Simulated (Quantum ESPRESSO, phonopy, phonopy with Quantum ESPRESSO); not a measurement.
# Grüneisen parameters and expansion of ZrO2 (Fm-3m), part 2 of 2

Aim: how the vibrations of ZrO2 shift with volume, and the expansion that follows.

Quantum ESPRESSO 7.5; DFT LDA, scalar-relativistic, plane waves, GBRV ultrasoft pseudopotentials.

So far. Step 16 (Lattice dynamics at this volume, V/V0 0.985): The time given is that of the 2 pw.x runs on displaced cells behind this step.

The database entry behind the starting cell differs from later determinations by our own check (about 0.5 % short), so it need not match the best structure at ambient conditions.

## 17. Ground state at this cell, V/V0 1.03

This step: DFT LDA, scalar-relativistic, plane waves, GBRV ultrasoft pseudopotentials (Quantum ESPRESSO 7.5).

System of this step: ZrO2. It takes space group Fm-3m (No. 225, cubic). The conventional cell has a = 5.078 Å, b = 5.078 Å, c = 5.078 Å, α = 90.00°, β = 90.00°, γ = 90.00°. Zr has 8 O at 2.20 Å nearest. Nearest to O lie 4 Zr at 2.20 Å. Farther neighbours and most contacts between anions are not listed.

scf.in reads:

```
&CONTROL
  calculation = 'scf'
  prefix      = 'x'
  outdir      = './tmp'
  pseudo_dir  = './pseudo'
  tprnfor     = .true.
  tstress     = .true.
/
&SYSTEM
  ibrav       = 0
  nat         = 3
  ntyp        = 2
  ecutwfc     = 45.0
  ecutrho     = 270.0
  occupations = 'fixed'
  nbnd        = 14
/
&ELECTRONS
  conv_thr         = 1.0d-12
  mixing_beta      = 0.7
  electron_maxstep = 100
/
ATOMIC_SPECIES
 Zr     91.2240  Zr.upf
 O      15.9990  O.upf
CELL_PARAMETERS angstrom
     0.000000000    2.539006984    2.539006984
     2.539006984    0.000000000    2.539006984
     2.539006984    2.539006984    0.000000000
ATOMIC_POSITIONS crystal
 Zr     0.000000000   0.000000000   0.000000000
 O      0.250000000   0.250000000   0.250000000
 O      0.750000000   0.750000000   0.750000000
K_POINTS automatic
 8 8 8 0 0 0
```

Run with:

```bash
OMP_NUM_THREADS=1 mpirun -n 4 pw.x -nk 4 -in scf.in > scf.out
```

Wall time 4.5 s (4 MPI ranks of Arm Neoverse V2, shared host); 18 s of CPU time.

The run ends at a pressure of -7.49 GPa.

## 18. Zone-centre response

ph.in reads:

```
phonons
&INPUTPH
  prefix = 'x'
  outdir = './tmp'
  fildyn = 'x.dyn'
  tr2_ph = 1.0d-18
  epsil  = .true.
/
0.000000000 0.000000000 0.000000000
```

scf.in is that of step 17.

Run with:

```bash
OMP_NUM_THREADS=1 mpirun -n 4 ph.x -nk 4 -in ph.in > ph.out
```

Wall time 75 s (4 MPI ranks); 5 min of CPU time.

ε∞:

```
5.84 0.00 0.00
0.00 5.84 0.00
0.00 0.00 5.84
```

The Born charges sum to zero within 0.0038 e; the rest is removed before use. Acoustic frequencies in this log differ from zero by the error of the sum rule, which ph.x does not impose.

## 19. A displaced supercell

System of this step: ZrO2. Symmetry: Imm2, No. 44, orthorhombic system. Conventional cell: a = 7.181 Å, b = 10.156 Å, c = 7.181 Å, α = 90.00°, β = 90.00°, γ = 90.00°. Zr has 8 O at 2.18 to 2.22 Å nearest. Nearest to Zr lie 8 O at 2.20 Å. Zr has 8 O at 2.20 Å nearest. Nearest to O lie 4 Zr at 2.18 to 2.20 Å. Farther neighbours and most contacts between anions are not listed.

disp-00001.in reads:

```
&CONTROL
  calculation = 'scf'
  prefix      = 'x'
  outdir      = './tmp'
  pseudo_dir  = './pseudo'
  tprnfor     = .true.
  disk_io     = 'none'
/
&SYSTEM
  ibrav       = 0
  nat         = 24
  ntyp        = 2
  ecutwfc     = 45.0
  ecutrho     = 270.0
  occupations = 'fixed'
  nbnd        = 98
/
&ELECTRONS
  conv_thr         = 1.0d-11
  mixing_beta      = 0.7
  electron_maxstep = 100
/
ATOMIC_SPECIES
 Zr     91.2240  Zr.upf
 O      15.9990  O.upf
CELL_PARAMETERS angstrom
     0.000000000    5.078013969    5.078013969
     5.078013969    0.000000000    5.078013969
     5.078013969    5.078013969    0.000000000
ATOMIC_POSITIONS crystal
 Zr     0.002784974   0.000000000   0.000000000
 Zr     0.500000000   0.000000000   0.000000000
 Zr     0.000000000   0.500000000   0.000000000
 Zr     0.500000000   0.500000000   0.000000000
 Zr     0.000000000   0.000000000   0.500000000
 Zr     0.500000000   0.000000000   0.500000000
 Zr     0.000000000   0.500000000   0.500000000
 Zr     0.500000000   0.500000000   0.500000000
 O      0.125000000   0.125000000   0.125000000
 O      0.625000000   0.125000000   0.125000000
 O      0.125000000   0.625000000   0.125000000
 O      0.625000000   0.625000000   0.125000000
 O      0.125000000   0.125000000   0.625000000
 O      0.625000000   0.125000000   0.625000000
 O      0.125000000   0.625000000   0.625000000
 O      0.625000000   0.625000000   0.625000000
 O      0.375000000   0.375000000   0.375000000
 O      0.875000000   0.375000000   0.375000000
 O      0.375000000   0.875000000   0.375000000
 O      0.875000000   0.875000000   0.375000000
 O      0.375000000   0.375000000   0.875000000
 O      0.875000000   0.375000000   0.875000000
 O      0.375000000   0.875000000   0.875000000
 O      0.875000000   0.875000000   0.875000000
K_POINTS automatic
 3 3 3 0 0 0
```

Run with:

```bash
OMP_NUM_THREADS=1 mpirun -n 2 pw.x -nk 2 -in disp-00001.in > disp-00001.out
```

Elapsed: 3.3 min, on 2 MPI ranks.

## 20. Lattice dynamics at this volume, V/V0 1.03

This step: DFT LDA, scalar-relativistic, plane waves, GBRV ultrasoft pseudopotentials (phonopy with Quantum ESPRESSO 4.10.0 / 7.5).

It took 4.2 min on 4 threads; 15 min of CPU time.

The lowest frequency on the path is -213 cm⁻¹, so the cell is unstable here and gives no valid free energy. The highest zone-centre mode (no LO–TO term) moved by -4.4 % for a volume change of +3.0 %.

The time given is that of the 2 pw.x runs on displaced cells behind this step.

## 21. Self-consistent run, V/V0 0.97

This step: DFT LDA, scalar-relativistic, plane waves, GBRV ultrasoft pseudopotentials (Quantum ESPRESSO 7.5).

System of this step: ZrO2. The structure is cubic, space group Fm-3m (No. 225). The conventional cell has a = 4.977 Å, b = 4.977 Å, c = 4.977 Å, α = 90.00°, β = 90.00°, γ = 90.00°. Nearest to Zr lie 8 O at 2.16 Å. Nearest to O lie 4 Zr at 2.16 Å. Farther neighbours and most contacts between anions are not listed.

Changes to scf.in since step 18:

```diff
@@ -26,5 +26,5 @@
 CELL_PARAMETERS angstrom
-     0.000000000    2.539006984    2.539006984
-     2.539006984    0.000000000    2.539006984
-     2.539006984    2.539006984    0.000000000
+     0.000000000    2.488716337    2.488716337
+     2.488716337    0.000000000    2.488716337
+     2.488716337    2.488716337    0.000000000
 ATOMIC_POSITIONS crystal
```

Run with:

```bash
OMP_NUM_THREADS=1 mpirun -n 4 pw.x -nk 4 -in scf.in > scf.out
```

Run time: 3.8 s. Hardware: 4 MPI ranks.

The run ends at a pressure of 8.83 GPa.

## 22. Zone-centre response

ph.in is that of step 18.

scf.in is that of step 21.

Run with:

```bash
OMP_NUM_THREADS=1 mpirun -n 4 ph.x -nk 4 -in ph.in > ph.out
```

The job ended after 72 s (4 MPI ranks; 4.8 min of CPU time).

The Born charges sum to zero within 0.0038 e; the rest is removed before use. Acoustic frequencies in this log differ from zero by the error of the sum rule, which ph.x does not impose.

## 23. A displaced supercell

System of this step: ZrO2. The structure is orthorhombic, space group Imm2 (No. 44). Conventional cell: a = 7.039 Å, b = 9.955 Å, c = 7.039 Å, α = 90.00°, β = 90.00°, γ = 90.00°. Nearest to Zr lie 8 O at 2.14 to 2.17 Å. Nearest to Zr lie 8 O at 2.16 Å. Zr has 8 O at 2.16 Å nearest. Nearest to O lie 4 Zr at 2.14 to 2.16 Å. Farther neighbours and most contacts between anions are not listed.

Changes to disp-00001.in since step 19:

```diff
@@ -26,7 +26,7 @@
 CELL_PARAMETERS angstrom
-     0.000000000    5.078013969    5.078013969
-     5.078013969    0.000000000    5.078013969
-     5.078013969    5.078013969    0.000000000
+     0.000000000    4.977432674    4.977432674
+     4.977432674    0.000000000    4.977432674
+     4.977432674    4.977432674    0.000000000
 ATOMIC_POSITIONS crystal
- Zr     0.002784974   0.000000000   0.000000000
+ Zr     0.002841251   0.000000000   0.000000000
  Zr     0.500000000   0.000000000   0.000000000
```

Run with:

```bash
OMP_NUM_THREADS=1 mpirun -n 2 pw.x -nk 2 -in disp-00001.in > disp-00001.out
```

The job ended after 3.1 min (2 MPI ranks).

## 24. Phonons, V/V0 0.97

This step: DFT LDA, scalar-relativistic, plane waves, GBRV ultrasoft pseudopotentials (phonopy with Quantum ESPRESSO 4.10.0 / 7.5).

Wall time 3.8 min (4 threads); 14 min of CPU time.

Phonopy, LO-TO term from ph.x's tensors. Phonon branches along the path, in cm⁻¹:

```csv
point,branch 1,branch 2,branch 3,branch 4,branch 5,branch 6,branch 7,branch 8,branch 9
Γ,0,0,0,299,299,609,609,609,690
halfway,116,116,271,328,328,426,606,606,705
X,-162,154,154,348,348,373,591,591,719
halfway,-114,155,177,353,356,365,587,594,711
U,142,156,222,320,379,389,574,603,688
jump to K,142,156,223,320,379,389,574,603,688
halfway,142,144,237,317,442,519,526,620,655
Γ,0,0,0,299,299,609,609,609,690
halfway,120,120,205,376,376,572,572,573,655
L,138,138,292,437,437,534,543,543,619
halfway,151,218,283,340,347,480,529,633,641
W,162,230,239,276,276,499,499,657,660
halfway,-29,158,196,322,345,403,568,611,702
X,-162,154,154,348,348,373,591,591,719
```

The lowest frequency on the path is -162 cm⁻¹, so the cell is unstable here and gives no valid free energy. The highest zone-centre mode (no LO–TO term) moved by +4.7 % for a volume change of -3.0 %.

The time given is that of the 2 pw.x runs on displaced cells behind this step.

## 25. Self-consistent run, V/V0 1.05

This step: DFT LDA, scalar-relativistic, plane waves, GBRV ultrasoft pseudopotentials (Quantum ESPRESSO 7.5).

System of this step: ZrO2. The structure is cubic, space group Fm-3m (No. 225). Conventional cell: a = 5.111 Å, b = 5.111 Å, c = 5.111 Å, α = 90.00°, β = 90.00°, γ = 90.00°. Nearest to Zr lie 8 O at 2.21 Å. Nearest to O lie 4 Zr at 2.21 Å. Farther neighbours and most contacts between anions are not listed.

Changes to scf.in since step 22:

```diff
@@ -26,5 +26,5 @@
 CELL_PARAMETERS angstrom
-     0.000000000    2.488716337    2.488716337
-     2.488716337    0.000000000    2.488716337
-     2.488716337    2.488716337    0.000000000
+     0.000000000    2.555335452    2.555335452
+     2.555335452    0.000000000    2.555335452
+     2.555335452    2.555335452    0.000000000
 ATOMIC_POSITIONS crystal
```

Run with:

```bash
OMP_NUM_THREADS=1 mpirun -n 4 pw.x -nk 4 -in scf.in > scf.out
```

It took 4.4 s on 4 MPI ranks.

The run ends at a pressure of -11.89 GPa.

## 26. Zone-centre response

ph.in is that of step 22.

scf.in is that of step 25.

Run with:

```bash
OMP_NUM_THREADS=1 mpirun -n 4 ph.x -nk 4 -in ph.in > ph.out
```

It took 76 s on 4 MPI ranks; 5 min of CPU time.

The Born charges sum to zero within 0.0039 e; the rest is removed before use. Acoustic frequencies in this log differ from zero by the error of the sum rule, which ph.x does not impose.

## 27. A displaced supercell

System of this step: ZrO2. It takes space group Imm2 (No. 44, orthorhombic). The conventional cell has a = 7.228 Å, b = 10.221 Å, c = 7.228 Å, α = 90.00°, β = 90.00°, γ = 90.00°. Nearest to Zr lie 8 O at 2.20 to 2.23 Å. Zr has 8 O at 2.21 Å nearest. Nearest to Zr lie 8 O at 2.21 Å. Nearest to O lie 4 Zr at 2.20 to 2.21 Å. Farther neighbours and most contacts between anions are not listed.

Changes to disp-00001.in since step 23:

```diff
@@ -26,7 +26,7 @@
 CELL_PARAMETERS angstrom
-     0.000000000    4.977432674    4.977432674
-     4.977432674    0.000000000    4.977432674
-     4.977432674    4.977432674    0.000000000
+     0.000000000    5.110670905    5.110670905
+     5.110670905    0.000000000    5.110670905
+     5.110670905    5.110670905    0.000000000
 ATOMIC_POSITIONS crystal
- Zr     0.002841251   0.000000000   0.000000000
+ Zr     0.002767178   0.000000000   0.000000000
  Zr     0.500000000   0.000000000   0.000000000
```

Run with:

```bash
OMP_NUM_THREADS=1 mpirun -n 2 pw.x -nk 2 -in disp-00001.in > disp-00001.out
```

It took 3.4 min on 2 MPI ranks.

## 28. Phonons, V/V0 1.05

This step: DFT LDA, scalar-relativistic, plane waves, GBRV ultrasoft pseudopotentials (phonopy with Quantum ESPRESSO 4.10.0 / 7.5).

Run time: 4.2 min. Hardware: 4 threads; 15 min of CPU time.

The lowest frequency on the path is -225 cm⁻¹, so the cell is unstable here and gives no valid free energy. The highest zone-centre mode (no LO–TO term) moved by -7.3 % for a volume change of +5.0 %.

The time given is that of the 2 pw.x runs on displaced cells behind this step.

## 29. How the modes move with volume

This step: DFT LDA, scalar-relativistic, plane waves, GBRV ultrasoft pseudopotentials (phonopy 4.10.0).

Volume series, by row:

```csv
V/V0,V (Å³/atom),pressure (GPa),E - E0 (meV/atom),gap (eV),zero-point energy (meV/atom),lowest on the path (cm⁻¹),highest at Gamma without the LO-TO term (cm⁻¹)
0.97,10.28,8.828,8.912,3.427,-,-162.1,609.4
0.985,10.44,4.26,2.271,3.388,-,-177.5,595.5
1,10.59,0.034,0,3.349,-,-190.7,582
1.015,10.75,-3.875,1.755,3.31,-,-202.4,568.8
1.03,10.91,-7.489,7.243,3.271,-,-212.8,556.1
1.05,11.12,-11.89,19.91,3.22,-,-224.8,539.7
```

Table of optical frequency at Gamma without the LO-TO term by V/V0:

```csv
V/V0,mode 4 (cm⁻¹),mode 7 (cm⁻¹)
0.9700,299,609
0.9850,282,595
1.0000,265,582
1.0150,249,569
1.0300,232,556
1.0500,208,540
```

The printed pressures lie 0.14 GPa below −dE/dV of the same runs on average, in a series that spans 21 GPa: energy and stress disagree, as they do when the basis is incomplete, so the pressures are not converged.

## 30. Summary of results

```yaml
lowest_frequency_over_the_volumes: -225 cm⁻¹
```

**Reading.** Imaginary modes appear at V/V0 = 0.97, 0.985, 1, 1.015, 1.03 and 1.05, so too few stable volumes remain for a free-energy fit. Mode Grüneisen parameters diverge near a vanishing branch and are not given. The printed pressures lie 0.14 GPa below −dE/dV of the same runs on average, in a series that spans 21 GPa: energy and stress disagree, as they do when the basis is incomplete, so the pressures are not converged. The starting cell comes from a crystallographic database, so the instability may belong to the level of theory or to the 0 K harmonic picture and not to the crystal. The supercell is small, so only a few wavevectors are exact. The supercell is small: only its own wavevectors are exact, and branches between them are interpolated and can be misplaced.

[Logs are printed without paths, hosts, clocks, repeated set-up lines and the standing remarks that a program may print on its own settings, such as how far it seeks lower states.]

[Hosts, paths, dates, database ids (printed as entryN), source tags and the programs' standing remarks are cut or masked in the printed files.]

[A step with changed settings may run another functional than the one named; its input shows which.]

[Of the runs on displaced cells, only some may be shown.]
